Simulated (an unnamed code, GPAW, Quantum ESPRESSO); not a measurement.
# Monolayer T-SnS2: surface electronic structure, part 2 of 9

Aim: the bands that angle-resolved photoemission would see on monolayer T-SnS2, and the vacuum level. Spin–orbit coupling is left out of the bands unless a step names it.

unnamed code, Quantum ESPRESSO 7.5 and GPAW 26.7.0; DFT, LDA, plane-wave PAW, default files, scalar-relativistic (the session's first sound run).

So far, gap on the k-mesh (eV): step 2 (the crystal that the slab is cut from) 1.23.

## (4) Bands by layer

The main run: bands along the zone's path, the projected DOS and the planar potential.

input.yaml reads:

```yaml
crystal:
  lattice:
    - [3.6758468803, 0.0, 0.0]
    - [-1.8379234401, 3.1833767788, 0.0]
    - [0.0, 0.0, 17.9220642815]
  atoms:
    - { symbol: S, position: [0.6666666667, 0.3333333333, 0.5802526383] }
    - { symbol: Sn, position: [0.3333333333, 0.6666666667, 0.5] }
    - { symbol: S, position: [0.0, 0.0, 0.4197473617] }
kpoints:
  mp_grid: { grid: [12, 12, 1] }
scf:
  occupations: { method: fermi_dirac, width: 0.02 }
  n_extra_bands: 8
hamiltonian:
  xc: lda
  pseudopotentials: { kind: paw }
output:
  forces: true
  write_potential: true
  volumetric_format: []
  efg: { contact_densities: true }
  dos:
    projected: true
    de: 0.05
    e_range: [-30, 12]
    method: { smearing: { sigma: 0.12, scheme: gaussian } }
  eigenstates:
    kpoints:
      - [0.33333333, 0.33333333, 0.0]
      - [0.31666667, 0.31666667, 0.0]
      - [0.3, 0.3, 0.0]
      - [0.28333333, 0.28333333, 0.0]
      - [0.26666667, 0.26666667, 0.0]
      - [0.25, 0.25, 0.0]
      # [... 40 more points ...]
      - [0.36666667, 0.26666667, 0.0]
      - [0.35, 0.3, 0.0]
    e_range: [-8.0, 6.0]
    unfold:
      supercell_matrix: [[1, 0, 0], [0, 1, 0], [0, 0, 1]]
      layers:
        axis: 3
        edges: [0.196559, 0.43981, 0.466522, 0.533478, 0.560185, 0.803441]
```

On the command line:

```bash
> dft run input.yaml --threads 8 --pin off --max-ram 14336MiB --backend cpu --events-out ev --progress --plain --runs-dir out
```

Numbers of over 12 decimals in the logs are rounded to 6 here.

What it wrote:

```text
[...]
Crystal: 3 atoms, lattice volume = 209.717 Å³
Basis set: ecut = 420 eV, 4115 PW (Γ)
Bands: 21, of which v1, the nominal top of the filled ones, is band 13 counted from 1 (12 counted from 0)
Symmetry: 12 space group operations
[...]
k-points: 19 of 144
[...]
SCF iter   1: F=—  HF=-7619.671737 eV  |F-HF|=—  |Δ(HF+E_count)|=         —  Δρ=4.49e-3  dr2=4.18e-2  ethr=1.77e-3  ⟨swp⟩=9.1  Hψ=2764  notcnv=0
[...]
SCF iter   7: F=-7619.658965 eV  HF=-7619.658965 eV  |F-HF|=1.01e-7  |Δ(HF+E_count)|=   4.69e-7  Δρ=7.24e-6  dr2=9.06e-8  ethr=3.85e-10  ⟨swp⟩=18.5  Hψ=3707  notcnv=0
SCF 1 converged in 7 iterations: F = -7619.658965 eV  dr2 = 9.06e-8
[...]
SCF converged after 7 iterations
Free energy (F): -7619.658965 eV
[...]
Internal energy: -7619.658965 eV  (E = F + TS)
E sigma→0 (E₀):  -7619.658965 eV
Fermi energy:    -2.010210 eV
[...]
--- Forces (eV/Å), atoms counted from 1 ---
  atom   1  S     -0.00000000    -0.00000000     0.08691687
  atom   2  Sn     0.00000000     0.00000000     0.00000000
  atom   3  S      0.00000000     0.00000000    -0.08691687
  max |Σ_I F_I| component: 1.85e-17 eV/Å
[...]
atom   1  S  V_zz =    -6.457311   η = 0.0000   by run symmetry: allowed
            electrostatic potential = -1624.363529 V   contact ρ = 19608.186984 e/Å³
  atom   2  Sn V_zz =    +1.140616   η = 0.0000   by run symmetry: allowed
            electrostatic potential = -8159.367579 V   contact ρ = 1231386.364083 e/Å³
  atom   3  S  V_zz =    -6.457311   η = 0.0000   by run symmetry: allowed
            electrostatic potential = -1624.363529 V   contact ρ = 19608.186984 e/Å³
--- Band table (eV; the first three rows and the last of 19) ---
  k-point 0: bands = [... 9 lower, -3.3313, -3.3313, -2.9076, -2.9076, -0.4830, 0.8136, 2.5008, 2.5008, ... 4 higher]
  k-point 1: bands = [... 9 lower, -3.5749, -3.4528, -3.1947, -2.8222, -0.1482, 1.2283, 2.3819, 2.6856, ... 4 higher]
  k-point 2: bands = [... 9 lower, -4.0180, -3.8738, -3.3584, -2.7827, 0.1110, 1.7194, 2.7942, 3.1356, ... 4 higher]
  k-point 18: bands = [... 9 lower, -6.3797, -5.9475, -3.3134, -3.3134, -0.0059, 3.5304, 3.5304, 4.7702, ... 4 higher]
```

It took 2.5 s on 8 threads of Intel Xeon at 2.60GHz (Ice Lake), shared host; peak memory 0.74 GiB.

Numbers from this step:

* free energy: -7619.6590 eV
* Fermi energy: -2.010 eV
* gap on the k-mesh: 1.527 eV
* share of occupied states in no projected shell: 0.0057 of the occupied states in the window
* ionisation potential, upper face: 7.027 eV
* upper vacuum level less the lowest empty level (Kohn–Sham affinity): 5.500 eV
* ionisation potential, lower face: 7.027 eV

A(k,E), total over k along the path and E. Zero: valence-band maximum.

Ten even steps from '_' (0.01 eV⁻¹) to '@' (4.06 eV⁻¹), each cell a mean:
```
____..------====::------::----====..______________..--______
____________..--====--======--::__..::::::::....::::________
________________..--::______..----::..__....::::..__________
____________________::--::--::______________________________
______________......____..__________________________________
------------::::..::--::..::--------::______________..------
______________________..::..________..--::________::::______
________________________________________..::------__________
____________________________________________________________
______________________..............________________________
--------------==**####%%@@%%**======++************++==------
------------==++====**@@##@@%%%%==::....____........--------
________..--::..__====______----++**::______________________
______::--..__..++--__________::::..==****++====----::______
__..--....::--++..______________::::______..::::----::--..__
====----------..__________________..--____________..------==
**++==----::__________________________::::..________..--++**
__________________________________________::--------::..____
______________..--------::--------::________________________
__________..--::__________________..--..____________________
________::::__________________________::::__________________
__..::--..________________________________::------::::..____
```
Columns: k along the path (Å⁻¹) from 0 to 2.70; rows upwards: E (eV) from -6.93 to 5.86.

A(k,E), top over k along the path and E. Zero: valence-band maximum.

Values in eV⁻¹, 12 rows by 16 columns, each cell a mean:
```
0.04 0.15 0.23 0.31 0.37 0.35 0.33 0.34 0.32 0.14 0.15 0.09 0.08 0.22 0.11 0.03
0.01 0.01 0.02 0.02 0.11 0.21 0.09 0.17 0.21 0.15 0.12 0.18 0.20 0.05 0.01 0.01
0.22 0.21 0.22 0.22 0.21 0.16 0.17 0.13 0.20 0.09 0.02 0.01 0.01 0.01 0.06 0.21
0.09 0.09 0.06 0.04 0.03 0.09 0.19 0.15 0.05 0.16 0.23 0.17 0.08 0.23 0.23 0.10
0.02 0.02 0.02 0.02 0.02 0.03 0.04 0.03 0.03 0.03 0.03 0.10 0.20 0.05 0.02 0.02
0.30 0.29 0.29 0.31 0.50 0.63 0.78 0.65 0.44 0.48 0.52 0.53 0.53 0.46 0.31 0.31
0.30 0.32 0.38 0.56 0.43 0.67 0.63 0.75 0.72 0.39 0.12 0.10 0.11 0.17 0.30 0.30
0.04 0.23 0.26 0.19 0.43 0.10 0.02 0.04 0.22 0.32 0.48 0.48 0.46 0.37 0.24 0.04
0.63 0.35 0.36 0.32 0.04 0.01 0.01 0.01 0.02 0.20 0.17 0.04 0.04 0.14 0.30 0.63
0.12 0.21 0.11 0.02 0.05 0.14 0.18 0.16 0.09 0.03 0.10 0.24 0.25 0.25 0.24 0.12
0.01 0.01 0.03 0.19 0.20 0.13 0.09 0.11 0.17 0.21 0.10 0.02 0.02 0.02 0.01 0.01
0.03 0.12 0.15 0.03 0.01 0.01 0.01 0.01 0.01 0.01 0.10 0.17 0.15 0.14 0.08 0.03
```
Columns: k along the path (Å⁻¹) from 0 to 2.70; rows upwards: E (eV) from -6.93 to 5.86.

A(k,E), middle over k along the path and E. Zero: valence-band maximum.

Ten even steps from '0' (0.00 eV⁻¹) to '9' (0.76 eV⁻¹), each cell a mean:
```
013566663576567961000000013100
000000146679997312222111220000
000000001320001332101111100000
000000000023232000000000000000
000000112100100010000000000000
333333322332123334200000001333
000000000001320000243100032000
000000000000000000001344310000
000000000000000000000000000000
000000000000000000000000000000
222222233344643222333333333222
222211232257576531100000011222
000002100440002245200000000000
000120016300000221466655432000
012113571000000022001233432210
334554310000000002310000014333
864332000000000000033100001478
000000000000110000000233332100
000000025554444553000000000000
000001530000000002520000000000
000044000000000000034100000000
125520000000000000001455555311
```
Columns: k along the path (Å⁻¹) from 0 to 2.70; rows upwards: E (eV) from -6.93 to 5.86.

Peaks of A(k,E) at the labelled points: for each region the eleven nearest the zero at most, each over 6 % of that point's highest, and the highest may be left out; weight and spread sum the levels within three half widths or 0.3 eV, so near peaks share levels. Peaks of the spectral function, the first 40 of 53 rows:

| point | weight on | E (eV) | A (1/eV) | weight near the peak | rms spread of levels (eV) |
| --- | --- | --- | --- | --- | --- |
| K | total | -3.59 | 6.488 | 2 | 0 |
| K | total | -3.17 | 3.521 | 1 | 0 |
| K | total | -0.53 | 6.376 | 2 | 0 |
| K | total | 2.77 | 3.191 | 1 | 0 |
| K | top | -3.59 | 1.763 | 0.54 | 0 |
| K | top | -3.17 | 1.158 | 0.335 | 0 |
| K | top | -0.53 | 2.159 | 0.677 | 0 |
| K | top | 2.77 | 1.093 | 0.343 | 0 |
| K | middle | -3.59 | 1.624 | 0.51 | 0 |
| K | middle | -3.17 | 0.312 | 0.071 | 0 |
| K | middle | -0.53 | 0.87 | 0.273 | 0 |
| K | middle | 2.77 | 0.659 | 0.206 | 0 |
| Γ | total | -4.77 | 3.19 | 1 | 0 |
| Γ | total | -0.55 | 7.652 | 3 | 0.072 |
| Γ | total | -0.13 | 6.808 | 2 | 0 |
| Γ | total | 2.29 | 3.219 | 1 | 0 |
| Γ | total | 3.59 | 3.237 | 1 | 0 |
| Γ | total | 5.29 | 6.371 | 2 | 0 |
| Γ | top | -4.77 | 0.968 | 0.303 | 0 |
| Γ | top | -0.55 | 2.414 | 0.942 | 0.072 |
| Γ | top | -0.13 | 2.316 | 0.684 | 0 |
| Γ | top | 2.29 | 0.686 | 0.212 | 0 |
| Γ | top | 3.59 | 0.749 | 0.231 | 0 |
| Γ | top | 5.29 | 1.201 | 0.375 | 0 |
| Γ | middle | -4.77 | 0.931 | 0.292 | 0 |
| Γ | middle | -0.55 | 1.01 | 0.406 | 0.073 |
| Γ | middle | -0.13 | 0.715 | 0.205 | 0 |
| Γ | middle | 2.29 | 0.742 | 0.231 | 0 |
| Γ | middle | 3.59 | 0.652 | 0.201 | 0 |
| Γ | middle | 5.29 | 2.478 | 0.783 | 0 |
| M | total | -6.83 | 3.167 | 1 | 0 |
| M | total | -4.37 | 3.192 | 1 | 0 |
| M | total | -2.37 | 3.368 | 1 | 0 |
| M | total | -1.93 | 3.375 | 1 | 0 |
| M | total | -0.37 | 4.082 | 2 | 0.084 |
| M | total | -0.25 | 4.08 | 2 | 0.084 |
| M | total | 1.53 | 3.206 | 1 | 0 |
| M | total | 4.67 | 3.203 | 1 | 0 |
| M | top | -6.83 | 0.633 | 0.199 | 0 |
| M | top | -4.37 | 0.93 | 0.291 | 0 |

The DOS has structure finer than the step of the table below, so its rows give means over 1 eV, whole bins alone (the curve runs from -22.6 to 7.75 eV). Peaks (eV: height): total -20.7: 35.2, -11.0: 5.40, -0.3: 6.96, 6.2: 6.14; S 3p -2.0: 2.27, -0.3: 6.79, 2.7: 1.49, 6.2: 1.36; S 3s -11.0: 4.64; Sn 5p 5.1: 1.60, 5.7: 1.43, 6.2: 2.28, 7.1: 0.824; Sn 5s -6.8: 0.974, -5.7: 0.348, 2.0: 0.372, 2.7: 0.868.

Table of DOS by E, zero at the valence-band maximum; means over each step; values in states/eV/cell:

| E (eV) | total | S 3p | S 3s | Sn 5p | Sn 5s | Sn 4d |
| --- | --- | --- | --- | --- | --- | --- |
| -22 | 0 | 0 | 0 | 0 | 0 | 0 |
| -21 | 8.27 | 0.0272 | 0.0218 | 0.00310 | 4.5e-4 | 8.21 |
| -20 | 1.73 | 0.00307 | 9.2e-4 | 4.6e-4 | 5.2e-5 | 1.73 |
| -19 | 0 | 0 | 0 | 0 | 0 | 0 |
| -18 | 0 | 0 | 0 | 0 | 0 | 0 |
| -17 | 0 | 0 | 0 | 0 | 0 | 0 |
| -16 | 0 | 0 | 0 | 0 | 0 | 0 |
| -15 | 0 | 0 | 0 | 0 | 0 | 0 |
| -14 | 0.0287 | 0.00134 | 0.0166 | 7.8e-4 | 0.00988 | 0 |
| -13 | 0.672 | 0.0338 | 0.382 | 0.0891 | 0.165 | 6.9e-4 |
| -12 | 1.09 | 0.0334 | 0.719 | 0.245 | 0.0895 | 0.00239 |
| -11 | 2.21 | 0.0178 | 1.83 | 0.291 | 0.0418 | 0.0220 |
| -10 | 1.3e-4 | 0 | 1.1e-4 | 1.2e-5 | 1.3e-6 | 0 |
| -9 | 0 | 0 | 0 | 0 | 0 | 0 |
| -8 | 0 | 0 | 0 | 0 | 2.7e-6 | 0 |
| -7 | 0.823 | 0.301 | 0.0723 | 0.00286 | 0.439 | 0.00116 |
| -6 | 0.655 | 0.230 | 0.119 | 0.00746 | 0.293 | 6.2e-4 |
| -5 | 0.528 | 0.207 | 0.153 | 0.00396 | 0.160 | 4.6e-4 |
| -4 | 1.34 | 0.834 | 0.0680 | 0.416 | 4.5e-4 | 0.00193 |
| -3 | 1.60 | 1.09 | 0.0737 | 0.399 | 0.0126 | 0.00296 |
| -2 | 2.20 | 1.67 | 0.0754 | 0.417 | 0.0128 | 0.00318 |
| -1 | 2.10 | 1.92 | 0.0192 | 0.111 | 0.00738 | 0.00753 |
| 0 | 2.76 | 2.68 | 0.00911 | 0.0238 | 0.00252 | 0.0131 |
| 1 | 0.0232 | 0.0125 | 2.4e-4 | 1.3e-4 | 0.00829 | 0 |
| 2 | 0.838 | 0.459 | 0.00964 | 0.0244 | 0.290 | 5.4e-4 |
| 3 | 1.14 | 0.650 | 0.0163 | 0.0320 | 0.398 | 4.5e-4 |
| 4 | 0.168 | 0.0150 | 0.0315 | 0.102 | 2.9e-4 | 3.8e-5 |
| 5 | 1.40 | 0.253 | 0.151 | 0.829 | 0.00761 | 1.3e-4 |
| 6 | 3.18 | 0.716 | 0.114 | 1.39 | 0.00404 | 2.6e-4 |
| 7 | 3.32 | 0.489 | 0.0484 | 0.784 | 0.00590 | 1.1e-4 |

Simulated valence spectra by photon energy, shown to 13 eV, since a deeper line would dwarf them at some energies; the 100 % can be that line's tail at the edge; this run's widths, added to any smearing of the DOS itself: Gaussian 0.6 eV, Lorentzian 0.05 eV plus 0.03 an eV of depth. Intensity against binding energy, zero at the valence-band maximum; values in % of the maximum within 13 eV:

| binding energy (eV) | 21.2 eV | 60 eV | 1486.7 eV | 5414.7 eV | 5950 eV |
| --- | --- | --- | --- | --- | --- |
| -1.0 | 0.803 | 1.60 | 0.897 | 0.438 | 0.421 |
| -0.5 | 5.24 | 6.07 | 3.07 | 1.04 | 0.966 |
| 0.0 | 57.3 | 58.0 | 28.2 | 7.81 | 7.14 |
| 0.5 | 95.2 | 95.0 | 47.3 | 14.2 | 13.1 |
| 1.0 | 45.4 | 45.0 | 24.7 | 9.92 | 9.45 |
| 1.5 | 29.9 | 28.7 | 19.3 | 11.1 | 10.8 |
| 2.0 | 44.5 | 41.8 | 30.7 | 19.5 | 19.1 |
| 2.5 | 39.3 | 36.0 | 28.4 | 19.5 | 19.2 |
| 3.0 | 29.6 | 28.0 | 23.4 | 17.0 | 16.8 |
| 3.5 | 25.9 | 24.8 | 21.7 | 16.3 | 16.1 |
| 4.0 | 25.3 | 23.7 | 21.9 | 17.2 | 17.0 |
| 4.5 | 11.3 | 13.8 | 14.7 | 14.0 | 14.1 |
| 5.0 | 6.33 | 14.1 | 18.6 | 22.0 | 22.6 |
| 5.5 | 5.20 | 12.9 | 18.3 | 23.6 | 24.4 |
| 6.0 | 5.56 | 13.2 | 19.6 | 27.0 | 28.1 |
| 6.5 | 7.68 | 16.8 | 26.0 | 37.8 | 39.5 |
| 7.0 | 6.56 | 14.2 | 22.0 | 32.9 | 34.4 |
| 7.5 | 1.71 | 5.51 | 6.86 | 9.16 | 9.52 |
| 8.0 | 0.458 | 3.62 | 3.29 | 3.24 | 3.29 |
| 8.5 | 0.252 | 3.71 | 3.19 | 2.76 | 2.76 |
| 9.0 | 0.174 | 4.28 | 3.85 | 3.27 | 3.25 |
| 9.5 | 0.132 | 5.54 | 5.57 | 4.90 | 4.87 |
| 10.0 | - | 9.57 | 11.6 | 10.8 | 10.8 |
| 10.5 | - | 31.2 | 44.6 | 44.0 | 44.0 |
| 11.0 | - | 65.2 | 98.3 | 98.2 | 98.2 |
| 11.5 | - | 50.0 | 77.7 | 78.7 | 78.7 |
| 12.0 | - | 31.8 | 49.0 | 51.0 | 51.2 |
| 12.5 | - | 23.9 | 35.6 | 38.2 | 38.5 |

Maxima picked by a test of local sharpness, so broad peaks and shoulders can be missing; peaks within 0.45 eV of a curve's cut are left out. Valence peaks, by row:

| photon energy (eV) | binding energy (eV) | height (% of the maximum within 13 eV) | main shell | its share (%) |
| --- | --- | --- | --- | --- |
| 21.2 | 6.677 | 8.217 | S 3p | 98.67 |
| 21.2 | 3.827 | 26.93 | S 3p | 78.12 |
| 21.2 | 2.077 | 45.29 | S 3p | 86.79 |
| 21.2 | 0.3775 | 100 | S 3p | 99.12 |
| 60 | 20.63 | 2266 | Sn 4d | 99.95 |
| 60 | 11.08 | 65.96 | S 3s | 82.59 |
| 60 | 6.677 | 17.54 | S 3p | 42.73 |
| 60 | 5.027 | 14.16 | S 3s | 39.11 |
| 60 | 3.777 | 25.2 | S 3p | 77.3 |
| 60 | 2.077 | 42.26 | S 3p | 85.92 |
| 60 | 0.3775 | 100 | S 3p | 91.57 |
| 1487 | 20.63 | 1062 | Sn 4d | 99.88 |
| 1487 | 11.08 | 100 | S 3s | 88.28 |
| 1487 | 6.677 | 27.47 | Sn 5s | 60.17 |
| 1487 | 5.127 | 19.05 | S 3s | 47.11 |
| 1487 | 3.827 | 22.86 | S 3p | 40.09 |
| 1487 | 2.127 | 31.5 | S 3p | 54.08 |
| 1487 | 0.3775 | 49.31 | S 3p | 87.54 |
| 5415 | 20.63 | 385.4 | Sn 4d | 99.7 |
| 5415 | 11.08 | 100 | S 3s | 88.49 |
| 5415 | 6.727 | 40.62 | Sn 5s | 81.76 |
| 5415 | 3.877 | 17.61 | Sn 5p | 56.86 |
| 5415 | 2.227 | 20.5 | Sn 5p | 52.29 |
| 5415 | 0.4275 | 14.44 | S 3p | 67.96 |
| 5950 | 20.63 | 349 | Sn 4d | 99.67 |
| 5950 | 11.08 | 100 | S 3s | 88.46 |
| 5950 | 6.727 | 42.47 | Sn 5s | 82.85 |
| 5950 | 3.877 | 17.41 | Sn 5p | 57.58 |
| 5950 | 2.227 | 20.15 | Sn 5p | 53.27 |
| 5950 | 0.4275 | 13.32 | S 3p | 65.92 |

From the valence-band maximum. Table of planar mean, electrostatic potential by z:

| z (Å) | planar mean, electrostatic potential (eV) |
| --- | --- |
| 0.0 | 7.03 |
| 0.5 | 7.03 |
| 1.0 | 7.03 |
| 1.5 | 7.03 |
| 2.0 | 7.03 |
| 2.5 | 7.03 |
| 3.0 | 7.03 |
| 3.5 | 7.03 |
| 4.0 | 7.03 |
| 4.5 | 7.02 |
| 5.0 | 7.01 |
| 5.5 | 6.95 |
| 6.0 | 6.67 |
| 6.5 | 5.32 |
| 7.0 | -0.127 |
| 7.5 | -4.15 |
| 8.0 | -4.83 |
| 8.5 | -3.06 |
| 9.0 | -0.610 |
| 9.5 | -3.51 |
| 10.0 | -4.88 |
| 10.5 | -3.83 |
| 11.0 | 1.01 |
| 11.5 | 5.72 |
| 12.0 | 6.75 |
| 12.5 | 6.97 |
| 13.0 | 7.01 |
| 13.5 | 7.02 |
| 14.0 | 7.03 |
| 14.5 | 7.03 |
| 15.0 | 7.03 |
| 15.5 | 7.03 |
| 16.0 | 7.03 |
| 16.5 | 7.03 |
| 17.0 | 7.03 |
| 17.5 | 7.03 |

Shapes are the site's partial DOS without matrix elements, which overweights lines from ligand s bands. The intensity by emission energy less the core level's binding energy, zero at the valence-band maximum; read off at these points; values in % of the unpolarised maximum:

| emission energy less the core level's binding energy (eV) | S K-beta | S K-beta, E along x | S K-beta, E along y | S K-beta, E along z | S L2,3 |
| --- | --- | --- | --- | --- | --- |
| -22.0 | 0.214 | 0.210 | 0.210 | 0.221 | 0.241 |
| -21.0 | 0.533 | 0.529 | 0.529 | 0.540 | 0.937 |
| -20.0 | 0.430 | 0.435 | 0.435 | 0.421 | 0.592 |
| -19.0 | 0.218 | 0.217 | 0.217 | 0.222 | 0.310 |
| -18.0 | 0.191 | 0.187 | 0.187 | 0.199 | 0.356 |
| -17.0 | 0.206 | 0.199 | 0.199 | 0.219 | 0.488 |
| -16.0 | 0.242 | 0.230 | 0.230 | 0.267 | 0.758 |
| -15.0 | 0.317 | 0.287 | 0.287 | 0.378 | 1.44 |
| -14.0 | 0.566 | 0.436 | 0.436 | 0.826 | 5.64 |
| -13.0 | 1.17 | 0.869 | 0.869 | 1.77 | 24.0 |
| -12.0 | 1.35 | 1.14 | 1.14 | 1.78 | 50.6 |
| -11.0 | 1.14 | 1.07 | 1.07 | 1.27 | 97.8 |
| -10.0 | 0.918 | 0.950 | 0.950 | 0.854 | 14.1 |
| -9.0 | 1.22 | 1.35 | 1.35 | 0.955 | 2.71 |
| -8.0 | 2.61 | 3.19 | 3.19 | 1.46 | 1.53 |
| -7.0 | 9.06 | 11.9 | 11.9 | 3.44 | 5.25 |
| -6.0 | 10.5 | 11.9 | 11.9 | 7.68 | 8.24 |
| -5.0 | 13.2 | 11.9 | 11.9 | 15.9 | 10.2 |
| -4.0 | 28.2 | 31.7 | 31.7 | 21.2 | 5.43 |
| -3.0 | 41.0 | 43.9 | 43.9 | 35.1 | 5.19 |
| -2.0 | 55.0 | 55.5 | 55.5 | 54.2 | 5.24 |
| -1.0 | 75.5 | 67.3 | 67.3 | 91.9 | 1.75 |
| -0.5 | 99.4 | 80.2 | 80.2 | 138 | 1.49 |
| 0.0 | 75.0 | 61.3 | 61.3 | 102 | 0.720 |
| 1.0 | 11.6 | 10.1 | 10.1 | 14.7 | 0.135 |

Sums over each group's atoms; left-over states aren't shared out by site. Site centres, by row:

| group | element | shell | occupied states | centre of occupied part (eV) | centre up to the window's top (eV) |
| --- | --- | --- | --- | --- | --- |
| layer 1 | S | 3s | 1.78 | -10.4 | -8.909 |
| layer 1 | S | 3p | 4.523 | -2.019 | -0.5379 |
| layer 2 | Sn | 5s | 1.235 | -7.686 | -3.925 |
| layer 2 | Sn | 5p | 2.01 | -5.611 | 1.439 |
| layer 2 | Sn | 4d | 9.997 | -20.53 | -20.53 |
| layer 3 | S | 3s | 1.78 | -10.4 | -8.909 |
| layer 3 | S | 3p | 4.523 | -2.019 | -0.5379 |

Recipe: projected DOS times atomic cross section and asymmetry factor (linear light, 0° from the polarisation), occupied states only, Fermi edge at 300 K, a Lorentzian width of 0.05 eV growing by 0.03 eV per eV of binding energy, and a resolution of 0.6 eV. Each atom is damped by exp[−depth/(λ cos θ)], θ = 0° from the normal, λ from the universal curve. Curves are cut 10 eV under the photon energy, above any shell that the free atom's threshold puts out of reach, or at the lower edge of the window: 9.9 eV at 21.2 eV, 22.6 eV at 60 eV, 22.6 eV at 1486.7 eV, 22.6 eV at 5414.7 eV and 22.6 eV at 5950 eV. Matrix elements of the solid and inelastic losses aren't modelled, nor non-dipole terms, which matter above 3 keV.

(Continued in part 3 of 9.)

[Logs are printed without paths, hosts, clocks, repeated set-up lines and the standing remarks that a program may print on its own settings, such as how far it seeks lower states.]

[Hosts, paths, dates, database ids (printed as entryN), source tags and the programs' standing remarks are cut or masked in the printed files.]

[Maps of the electrostatic potential energy from the unnamed code leave out the sawtooth potential of an applied field or a dipole correction, so their vacuum need not be flat; work functions include it.]
